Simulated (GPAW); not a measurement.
# Core-hole calculation of the In K edge in CaIn (Pm-3m), part 2 of 2

What does one-electron theory with a core hole give for the In K edge of CaIn (Pm-3m)?

GPAW 26.7.0; X-ray absorption from dipole matrix elements to empty bands, plane-wave PAW LDA.

So far. Step 2 (Ground state of the crystal): The mesh shows no gap, so the system is treated as a metal and the core electron is put at the Fermi level (neutral cell). Step 3 (Spectrum without a core hole, In atom 1): Main maxima below 27 eV (height): 8.2 eV (1.15). A K edge sees empty p states on the absorber.

**5. Spectrum with XCH, In atom 1**

The holes are 5.4 Å apart. In GPAW the data set carries the hole's charge, so charge=0 means a charged cell and charge=-1 a neutral one. The excited electron is kept in the cell, where it fills the lowest empty states and screens the hole. After the field has converged, empty bands are computed with the density fixed and the dipole matrix elements are summed.

The input, xas.py:

```python
import numpy as np
from ase import Atoms
from ase.parallel import parprint, paropen
from gpaw import GPAW, PW, FermiDirac, Mixer, MixerDif, setup_paths
from gpaw.test import gen
setup_paths.insert(0, '.')
gen('In', name='fch1s', xcname='LDA', corehole=(1, 0, 1), write_xml=True)
from gpaw.mpi import world
world.barrier()

atoms = Atoms('In2Ca2',
    cell=[[3.84336532, 0, 3.84336532],
     [0, 3.84336532, 3.84336532],
     [-3.84336532, -3.84336532, 0]],
    scaled_positions=[[0.25, 0.25, 0.75],
     [0.75, 0.75, 0.25],
     [0, 0, 0],
     [0.5, 0.5, 0.5]],
    pbc=True)
atoms.calc = calc = GPAW(legacy_gpaw=True, mode=PW(430, force_complex_dtype=True), xc='LDA', setups={0: 'fch1s'},
    kpts={'size': (6, 6, 6), 'gamma': True}, occupations=FermiDirac(0.1),
    charge=-1, mixer=Mixer(0.1, 5, 50), maxiter=150,
    convergence={'density': 0.0001, 'eigenstates': 1e-6}, txt='scf.txt')
energy = atoms.get_potential_energy() + calc.get_reference_energy()
ef = calc.get_fermi_level()
out = dict(energy=energy, fermi=ef, forces=atoms.get_forces().tolist())
parprint(f'all-electron energy {energy:.4f} eV, Fermi level {ef:.4f} eV')
ev = np.array([[calc.get_eigenvalues(k, s) for k in range(len(calc.get_ibz_k_points()))] for s in range(calc.get_number_of_spins())])
out['homo'], out['lumo'], out['counts'] = ev[ev < ef].max(), ev[ev > ef].min(), sorted(set((ev < ef).sum((0, 2)).tolist()))
out['filled'] = (ev[:, 0] < ef).sum(1).tolist()

from ase.units import Ha
from gpaw.xas import dipole_matrix_elements
nb = int(calc.get_number_of_electrons() / 2) + 71
top, nb = nb, nb + 8 + nb // 12
nscf = calc.fixed_density(kpts={'size': (6, 6, 6), 'gamma': True}, nbands=nb,
    convergence={'bands': top, 'eigenstates': 5e-3}, maxiter=60, txt='nscf.txt')
cell = atoms.cell.array
ops = [cell.T @ U.T @ np.linalg.inv(cell.T) for U in nscf.wfs.kd.symmetry.op_scc]
E = np.arange(-6, 34, 0.1)
fwhm = np.interp(E, [4, 25], [7.91, 7.91])
Y, X, zero, highest = 0, 0, 1e9, 1e9
for spin in range(nscf.get_number_of_spins()):
    wfs = nscf.wfs
    mine = wfs.bd.get_slice()  # this rank's bands
    A = dipole_matrix_elements(wfs.setups[0])
    eps = np.zeros((wfs.kd.nibzkpts, nb))
    d = np.zeros((3, A.shape[1], wfs.kd.nibzkpts, nb), complex)
    for kpt in wfs.kpt_u:
        if kpt.s == spin and 0 in kpt.P_ani:
            eps[kpt.k, mine] = kpt.eps_n * Ha
            d[:, :, kpt.k, mine] = (kpt.weight * wfs.nspins / 2) ** 0.5 * np.inner(A, kpt.P_ani[0])
    world.sum(eps)
    world.sum(d)
    T = np.einsum('amkn,bmkn->abkn', d, d.conj()).real
    T = sum(np.einsum('ai,ijkn,bj->abkn', R, T, R) for R in ops) / len(ops)
    empty = eps > ef
    zero, highest = min(zero, eps[empty].min()), min(highest, eps[:, top - 1].min())
    lines = [(eps, T, empty)] if spin == 0 else lines + [(eps, T, empty)]
for eps, T, empty in lines:
    f = np.einsum('aakn->akn', T).reshape(3, -1)
    x = eps.ravel() - zero
    w = np.interp(x, E, fwhm) / 2.35482
    g = np.exp(-0.5 * ((E[:, None] - x) / w) ** 2) / (w * (2 * np.pi) ** 0.5)
    Y = Y + (f * empty.ravel()) @ g.T
    X = X + (f * ~empty.ravel()) @ g.T
out.update(E=E.round(2).tolist(), xas=Y.tolist(), xes=X.tolist(), zero=zero, valid=highest - zero, nk=len(eps), nb=nb)
for i in range(0, len(E), 10):
    parprint(f'{E[i]:7.2f}', *(f'{v:10.3e}' for v in Y[:, i]))
import json
with paropen('out.json', 'w') as f:
    json.dump(out, f)
```

On the command line:

```bash
OMP_NUM_THREADS=1 mpirun -n 4 gpaw python xas.py
```

Numbers of over 12 decimals in the logs are rounded to 6 here.

The program printed:

```text
Input parameters:
  charge: -1
  convergence: {density: 0.0001,
                eigenstates: 1e-06}
  kpts: {gamma: True,
         size: (6, 6, 6)}
  maxiter: 150
  mixer: {backend: pulay,
          beta: 0.1,
          method: separate,
          nmaxold: 5,
          weight: 50}
  mode: {ecut: 430.0,
         force_complex_dtype: True,
         name: pw}
  occupations: {fixmagmom: False,
                name: fermi-dirac,
                width: 0.1}
  setups: {0: fch1s}

Initialize ...

[... PAW data sets ...]

Reference energy: -328600.020088  # eV

Spin-paired calculation

[... convergence settings ...]
Symmetries present (total): 24
  [... symmetry matrices ...]

216 k-points: 6 x 6 x 6 Monkhorst-Pack grid + [1/12,1/12,1/12]
16 k-points in the irreducible part of the Brillouin zone
       k-points in crystal coordinates                weights
   0:     0.00000000    0.00000000    0.00000000          1/216
   1:     0.16666667    0.16666667   -0.16666667          8/216
   2:     0.16666667    0.16666667    0.00000000          6/216
   3:     0.33333333    0.16666667   -0.16666667         12/216
   4:     0.33333333    0.33333333   -0.33333333          8/216
   5:     0.33333333    0.33333333   -0.16666667         24/216
   6:     0.33333333    0.33333333    0.00000000          6/216
   7:     0.33333333    0.33333333    0.33333333         12/216
   8:     0.50000000    0.33333333   -0.33333333         24/216
   9:     0.50000000    0.33333333   -0.16666667         24/216
          ...
  15:     0.50000000    0.50000000    0.50000000          4/216

Wave functions: Plane wave expansion
  Cutoff energy: 430.000 eV
  Number of coefficients (min, max): 2272, 2332
  Pulay-stress correction: 0.000000 eV/Ang^3 (de/decut=0.000000)
  Using FFTW library
  Wavefunction extrapolation:
    Improved wavefunction reuse through dual PAW basis

Occupation numbers: Fermi-Dirac:
  width: 0.1000  # eV

Eigensolver
   Davidson(niter=2)

Densities:
  Coarse grid: 27*27*27 grid
  Fine grid: 54*54*54 grid
  Total Charge: 0.000000

Density mixing:
  Method: separate
  Backend: pulay
  Linear mixing parameter: 0.1
  old densities: 5
  Width of damping distribution: 1.1
  Damping of long wavelength oscillations: 50

[... Hamiltonian set-up ...]
Number of atoms: 4
Number of atomic orbitals: 28
Number of bands in calculation: 28
Number of valence electrons: 47
Bands to converge: occupied

... initialized

Initializing position-dependent things.

Density initialized from atomic densities
Creating initial wave functions:
  28 bands from LCAO basis set

                   In

             Ca

       In
             Ca

Atomic positions and initial magnetic moments

Positions:
   0 In    -1.921683   -1.921683    1.921683    ( 0.0000,  0.0000,  0.0000)
   1 In     1.921683    1.921683    5.765048    ( 0.0000,  0.0000,  0.0000)
   2 Ca     0.000000    0.000000    0.000000    ( 0.0000,  0.0000,  0.0000)
   3 Ca     0.000000    0.000000    3.843365    ( 0.0000,  0.0000,  0.0000)

Unit cell:
           periodic     x           y           z      points  spacing
  1. axis:    yes    3.843365    0.000000    3.843365    27     0.1644
  2. axis:    yes    0.000000    3.843365    3.843365    27     0.1644
  3. axis:    yes   -3.843365   -3.843365    0.000000    27     0.1644

  Lengths:   5.435339   5.435339   5.435339
  Angles:  120.000000 120.000000  60.000000

Effective grid spacing dv^(1/3) = 0.1793

iter:   1   -23.193550
iter:   2   -22.987528   -0.92  -1.24
iter:   3   -22.350444   -1.29  -1.33
iter:   4   -22.296748   -1.90  -1.56
iter:   5   -22.313866   -2.29  -1.70
iter:   6   -22.307180c  -2.15  -1.99
iter:   7   -22.263416   -2.75  -2.16
iter:   8   -22.260520   -4.04  -2.60
iter:   9   -22.260500c  -4.76  -3.11
iter:  10   -22.260533c  -5.02  -3.16
iter:  11   -22.260481c  -5.74  -3.70
iter:  12   -22.260469c  -6.34c -3.85
iter:  13   -22.260439c  -5.79  -3.88
iter:  14   -22.260442c  -6.94c -4.27c

Converged after 14 iterations.

Dipole moment: (-0.284338, -0.284338, -0.284338) |e|*Ang

Energy contributions relative to reference atoms: (reference = -328600.020088)

Kinetic:        +25.600813
Potential:      -20.638079
External:        +0.000000
XC:             -26.730819
Entropy (-ST):   -0.066805
Local:           -0.458954
SIC:             +0.000000
--------------------------
Free energy:    -22.293844
Extrapolated:   -22.260442

Showing only first 2 kpts
 Kpt  Band  Eigenvalues  Occupancy
  0    21      3.95440    2.00000
  0    22      3.95440    2.00000
  0    23      8.05796    0.00000
  0    24      8.05796    0.00000

  1    21      4.08848    2.00000
  1    22      4.71493    1.99998
  1    23      6.40412    0.00918
[...]
Fermi level: 5.86621

No gap
No difference between direct/indirect transitions

Forces in eV/Ang:
  0 In    0.00000    0.00000    0.00000
  1 In    0.00000    0.00000    0.00000
  2 Ca    0.00000    0.00000   -0.00000
  3 Ca   -0.00000    0.00000    0.00000
Scalar-relativistic atomic LDA calculation for In (Indium, Z=49)
Core hole in 1s state (1s occupation: 1.0)
750 radial gridpoints.
|------------------------------------------------|
|------------------------------------------------|
[... the atom generator's iteration count ...]

Energy contributions:
-------------------------
Kinetic:    +5011.498431
XC:          -139.186330
Potential:  -9717.082001
-------------------------
Total:      -4844.769900

state      eigenvalue         ekin         rmax
-----------------------------------------------
1s^1.0 : -1041.429737  1307.814509        0.019
2s^2.0 :  -158.894443   276.621694        0.107
2p^6.0 :  -144.457712   265.266805        0.085
3s^2.0 :   -30.906173    78.936934        0.310
3p^6.0 :   -25.920716    73.967952        0.302
3d^10.0:   -17.751812    67.653522        0.251
4s^2.0 :    -5.129466    21.303129        0.750
4p^6.0 :    -3.583045    18.210022        0.788
4d^10.0:    -1.255654    12.089910        0.885
5s^2.0 :    -0.660150     2.990870        1.992
5p^1.0 :    -0.387573     1.875673        2.413
-----------------------------------------------
(units: Bohr and Hartree)

Generating PAW setup
Kinetic energy of the core from tauc = 5003.343445099523
Cutoffs:
rc(s)=2.240
rc(p)=2.350
rc(d)=2.170
rc(vbar)=2.230
rc(comp)=2.150
rc(nct)=2.350

Kinetic energy of the core states: 4882.741918
Charge: 1.0
Core electrons: 35.0
Valence electrons: 13.0
Pseudo-core charge: 0.399899
Shape function alpha=2.163
Pseudo-electron charge 6.108974
state    eigenvalue         norm
--------------------------------
5s(2) :    -0.660150     1.151852
*s    :     0.339850
5p(1) :    -0.387573     1.028477
*p    :     0.612427
4d(10):    -1.255654     0.237689
*d    :    -0.255654
--------------------------------

Diagonalizing with gridspacing h=0.050

state   all-electron     PAW
-------------------------------
5s:      -0.660150    -0.661222
5p:      -0.387573    -0.389203
4d:      -1.255654    -1.256519
*f:                   -0.025681
-------------------------------
all-electron energy -328622.2805 eV, Fermi level 5.8662 eV
[...]
31.00  1.569e-08  1.569e-08  1.569e-08
  32.00  1.489e-08  1.489e-08  1.489e-08
  33.00  1.409e-08  1.409e-08  1.409e-08
```

Wall time 18 s (4 MPI ranks of Intel Xeon Platinum 8375C at 2.90GHz (Ice Lake), shared host); peak memory 0.26 GiB; 71 s of CPU time.

The In K spectrum, In atom 1, excited-electron core hole (neutral cell) (energy from the lowest empty level; intensity scaled to a mean of 1 over the first 20 eV):

| E (eV) | intensity |
| --- | --- |
| -2.0 | 0.33 |
| -1.0 | 0.46 |
| 0.0 | 0.59 |
| 1.0 | 0.72 |
| 2.0 | 0.85 |
| 3.0 | 0.96 |
| 4.0 | 1.05 |
| 5.0 | 1.11 |
| 6.0 | 1.15 |
| 7.0 | 1.16 |
| 8.0 | 1.15 |
| 9.0 | 1.12 |
| 10.0 | 1.08 |
| 11.0 | 1.05 |
| 12.0 | 1.02 |
| 13.0 | 0.99 |
| 14.0 | 0.98 |
| 15.0 | 0.97 |
| 16.0 | 0.97 |
| 17.0 | 0.96 |
| 18.0 | 0.95 |
| 19.0 | 0.94 |
| 20.0 | 0.93 |
| 21.0 | 0.93 |
| 22.0 | 0.94 |
| 23.0 | 0.95 |
| 24.0 | 0.97 |
| 25.0 | 0.99 |
| 26.0 | 1.00 |
| 27.0 | 1.00 |
| 28.0 | 0.99 |
| 29.0 | 0.97 |
| 30.0 | 0.93 |

Main maxima below 27 eV (height): 7.0 eV (1.16) and 26.6 eV (1.00). 

**6. Cell without a hole, the energy reference**

The cell changes for the next run, so it gets a reference energy of its own.

The input, scf.py:

```python
import numpy as np
from ase import Atoms
from ase.parallel import parprint, paropen
from gpaw import GPAW, PW, FermiDirac, Mixer, MixerDif, setup_paths
from gpaw.test import gen
setup_paths.insert(0, '.')
gen('In', name='nch1s', xcname='LDA', corehole=(1, 0, 0), write_xml=True)
from gpaw.mpi import world
world.barrier()

atoms = Atoms('InCa',
    cell=[[3.84336532, 0, 0],
     [0, 3.84336532, 0],
     [0, 0, 3.84336532]],
    scaled_positions=[[0.5, 0.5, 0.5],
     [0, 0, 0]],
    pbc=True)
atoms.calc = calc = GPAW(legacy_gpaw=True, mode=PW(430, force_complex_dtype=True), xc='LDA', setups={0: 'nch1s'},
    kpts={'size': (6, 6, 6), 'gamma': True}, occupations=FermiDirac(0.1),
    charge=0, mixer=Mixer(0.1, 5, 50), maxiter=150,
    convergence={'density': 0.0001, 'eigenstates': 1e-6}, txt='scf.txt')
energy = atoms.get_potential_energy() + calc.get_reference_energy()
ef = calc.get_fermi_level()
out = dict(energy=energy, fermi=ef, forces=atoms.get_forces().tolist())
parprint(f'all-electron energy {energy:.4f} eV, Fermi level {ef:.4f} eV')
ev = np.array([[calc.get_eigenvalues(k, s) for k in range(len(calc.get_ibz_k_points()))] for s in range(calc.get_number_of_spins())])
out['homo'], out['lumo'], out['counts'] = ev[ev < ef].max(), ev[ev > ef].min(), sorted(set((ev < ef).sum((0, 2)).tolist()))
out['filled'] = (ev[:, 0] < ef).sum(1).tolist()
import json
with paropen('out.json', 'w') as f:
    json.dump(out, f)
```

On the command line:

```bash
OMP_NUM_THREADS=1 mpirun -n 4 gpaw python scf.py
```

The program printed:

```text
Input parameters:
  convergence: {density: 0.0001,
                eigenstates: 1e-06}
  kpts: {gamma: True,
         size: (6, 6, 6)}
  maxiter: 150
  mixer: {backend: pulay,
          beta: 0.1,
          method: separate,
          nmaxold: 5,
          weight: 50}
  mode: {ecut: 430.0,
         force_complex_dtype: True,
         name: pw}
  occupations: {fixmagmom: False,
                name: fermi-dirac,
[...]
*s    :     0.688594
5p(1) :    -0.099218     1.008179
*p    :     0.900782
4d(10):    -0.688051     0.308169
*d    :     0.311949
--------------------------------

Diagonalizing with gridspacing h=0.050

state   all-electron     PAW
-------------------------------
5s:      -0.311406    -0.312130
5p:      -0.099218    -0.099945
4d:      -0.688051    -0.689005
*f:                    0.063553
-------------------------------
all-electron energy -178307.4641 eV, Fermi level 5.7471 eV
[key lines of the parts left out:]
Converged after 12 iterations.
Dipole moment: (0.000000, 0.000000, 0.000000) |e|*Ang
Free energy:     -6.781426
Fermi level: 5.74707
```

Run time: 5.1 s. Hardware: 4 MPI ranks; peak memory 0.17 GiB; 19 s of CPU time.

**7. Spectrum with XCH, In atom 1**

A smaller cell brings the holes closer; here they are 3.8 Å apart.

Changed against the first core-hole run: supercell atoms from 4 to 2.

Changes to xas.py since step 5:

```diff
@@ -10,10 +10,8 @@
 
-atoms = Atoms('In2Ca2',
-    cell=[[3.84336532, 0, 3.84336532],
-     [0, 3.84336532, 3.84336532],
-     [-3.84336532, -3.84336532, 0]],
-    scaled_positions=[[0.25, 0.25, 0.75],
-     [0.75, 0.75, 0.25],
-     [0, 0, 0],
-     [0.5, 0.5, 0.5]],
+atoms = Atoms('InCa',
+    cell=[[3.84336532, 0, 0],
+     [0, 3.84336532, 0],
+     [0, 0, 3.84336532]],
+    scaled_positions=[[0.5, 0.5, 0.5],
+     [0, 0, 0]],
     pbc=True)
@@ -33,6 +31,7 @@
 from gpaw.xas import dipole_matrix_elements
-nb = int(calc.get_number_of_electrons() / 2) + 71
-top, nb = nb, nb + 8 + nb // 12
-nscf = calc.fixed_density(kpts={'size': (6, 6, 6), 'gamma': True}, nbands=nb,
-    convergence={'bands': top, 'eigenstates': 5e-3}, maxiter=60, txt='nscf.txt')
+nb = int(calc.get_number_of_electrons() / 2) + 37
+top = nb
+nscf = calc.fixed_density(kpts={'size': (7, 7, 7), 'gamma': True},
+    convergence={'eigenstates': 1.0}, txt='nscf.txt')
+nscf.diagonalize_full_hamiltonian(nbands=nb)
 cell = atoms.cell.array
```

On the command line:

```bash
OMP_NUM_THREADS=1 mpirun -n 4 gpaw python xas.py
```

The program printed:

```text
Input parameters:
  charge: -1
  convergence: {density: 0.0001,
                eigenstates: 1e-06}
  kpts: {gamma: True,
         size: (6, 6, 6)}
  maxiter: 150
  mixer: {backend: pulay,
          beta: 0.1,
          method: separate,
          nmaxold: 5,
          weight: 50}
  mode: {ecut: 430.0,
         force_complex_dtype: True,
         name: pw}
  occupations: {fixmagmom: False,
[...]
*d    :    -0.255654
--------------------------------

Diagonalizing with gridspacing h=0.050

state   all-electron     PAW
-------------------------------
5s:      -0.660150    -0.661222
5p:      -0.387573    -0.389203
4d:      -1.255654    -1.256519
*f:                   -0.025681
-------------------------------
all-electron energy -150314.7246 eV, Fermi level 5.8845 eV
[...]
32.00  1.160e-08  1.160e-08  1.160e-08
  33.00  9.506e-09  9.506e-09  9.506e-09
[key lines of the parts left out:]
Converged after 15 iterations.
Dipole moment: (0.000000, -0.000000, 0.000000) |e|*Ang
Free energy:    -15.427189
Fermi level: 5.88445
```

Elapsed: 18 s, on 4 MPI ranks; peak memory 0.33 GiB; 72 s of CPU time.

These settings depart from the first run's and aren't meant as converged.

The scaled spectrum changes by 2 % r.m.s. The highest intensity below 24 eV goes from 7.0 eV (1.16) to 7.6 eV (1.15).

| E (eV) | first run | this run |
| --- | --- | --- |
| -2.0 | 0.33 | 0.37 |
| -0.5 | 0.52 | 0.55 |
| 1.0 | 0.72 | 0.74 |
| 2.5 | 0.90 | 0.90 |
| 4.0 | 1.05 | 1.02 |
| 5.5 | 1.13 | 1.11 |
| 7.0 | 1.16 | 1.15 |
| 8.5 | 1.14 | 1.15 |
| 10.0 | 1.08 | 1.11 |
| 11.5 | 1.03 | 1.06 |
| 13.0 | 0.99 | 1.02 |
| 14.5 | 0.98 | 0.99 |
| 16.0 | 0.97 | 0.96 |
| 17.5 | 0.96 | 0.94 |
| 19.0 | 0.94 | 0.91 |
| 20.5 | 0.93 | 0.90 |
| 22.0 | 0.94 | 0.92 |
| 23.5 | 0.96 | 0.95 |
| 25.0 | 0.99 | 0.99 |
| 26.5 | 1.00 | 1.01 |
| 28.0 | 0.99 | 0.99 |
| 29.5 | 0.95 | 0.91 |

**8. What the core hole does**

Both curves are counted from their own zero, so only the shift of weight within the empty states shows.

```
E (eV)  no hole   XCH
  -2.0     0.30  0.33
  -1.0     0.41  0.46
   0.0     0.53  0.59
   1.0     0.65  0.72
   2.0     0.76  0.85
   3.0     0.87  0.96
   4.0     0.96  1.05
   5.0     1.04  1.11
   6.0     1.10  1.15
   7.0     1.14  1.16
   8.0     1.15  1.15
   9.0     1.14  1.12
  10.0     1.12  1.08
  11.0     1.09  1.05
  12.0     1.06  1.02
  13.0     1.04  0.99
  14.0     1.02  0.98
  15.0     1.02  0.97
  16.0     1.01  0.97
  17.0     1.01  0.96
  18.0     1.00  0.95
  19.0     0.99  0.94
  20.0     0.98  0.93
  21.0     0.97  0.93
  22.0     0.96  0.94
  23.0     0.96  0.95
  24.0     0.98  0.97
  25.0     0.99  0.99
  26.0     1.01  1.00
  27.0     1.02  1.00
  28.0     1.02  0.99
  29.0     0.99  0.97
  30.0     0.93  0.93
```

With each curve scaled to its own mean, the area from −2 to 6 eV with the hole is 6.5 against 5.9, and the centre of weight from −1 to 20 eV moves by -0.3 eV (first and strongest maxima below 20 eV: 8.2 eV (1.15) without the hole, 7.0 eV (1.16) with it), a small effect on these measures.

**9. Summary of results**

| Quantity | Value |
| --- | --- |
| absorber and edge | In K, atom 1 of the ground-state input (counted from 1) |
| surroundings | 8 Ca at 3.33 Å and 6 In at 3.84 Å (cube and octahedron, as in bcc, site symmetry m-3m) |
| highest intensity below 24 eV | 7.0 eV above the zero, height 1.16 |

**Reading.** The In K edge of atom 1, with 8 Ca at 3.33 Å and 6 In at 3.84 Å (cube and octahedron, as in bcc, site symmetry m-3m), has its highest intensity of the first 24 eV at 7.0 eV above the zero, 1.2 times the mean level of the first 20 eV (Gaussian full width 7.91 eV). With each curve scaled to its own mean, the area from −2 to 6 eV with the hole is 6.5 against 5.9, and the centre of weight from −1 to 20 eV moves by -0.3 eV (first and strongest maxima below 20 eV: 8.2 eV (1.15) without the hole, 7.0 eV (1.16) with it), a small effect on these measures. A cell with holes 3.8 Å apart changes the curve by 2 % r.m.s. (2 % after the best shift). The script folds with a Gaussian, whereas the core hole's own line is a Lorentzian, so the onset is too steep and the first peak too high. The holes are only 5.4 Å apart, so the shape is probably not converged with cell size; no larger cell was run here. Lifetime broadening is put in by hand, and intensities beyond about 20 eV depend on it and on the partial waves. The structure is a computed Materials Project entry and may be a hypothetical form.

[Banner, clock and machine lines of the logs are left out without a mark of their own.]

[Logs are printed without paths, hosts, clocks, repeated set-up lines and the standing remarks that a program may print on its own settings, such as how far it seeks lower states.]

[Hosts, paths, dates, database ids (printed as entryN), source tags and the programs' standing remarks are cut or masked in the printed files.]

[Lists of maxima count a maximum above −3 eV only where it reaches 4 % of the highest in the window and stands out from its surroundings by 2 % of it (1.5 % where it reaches 55 %); shoulders and weaker maxima are passed over, and of the rest the first, up to two pre-edge ones and the few strongest are named.]
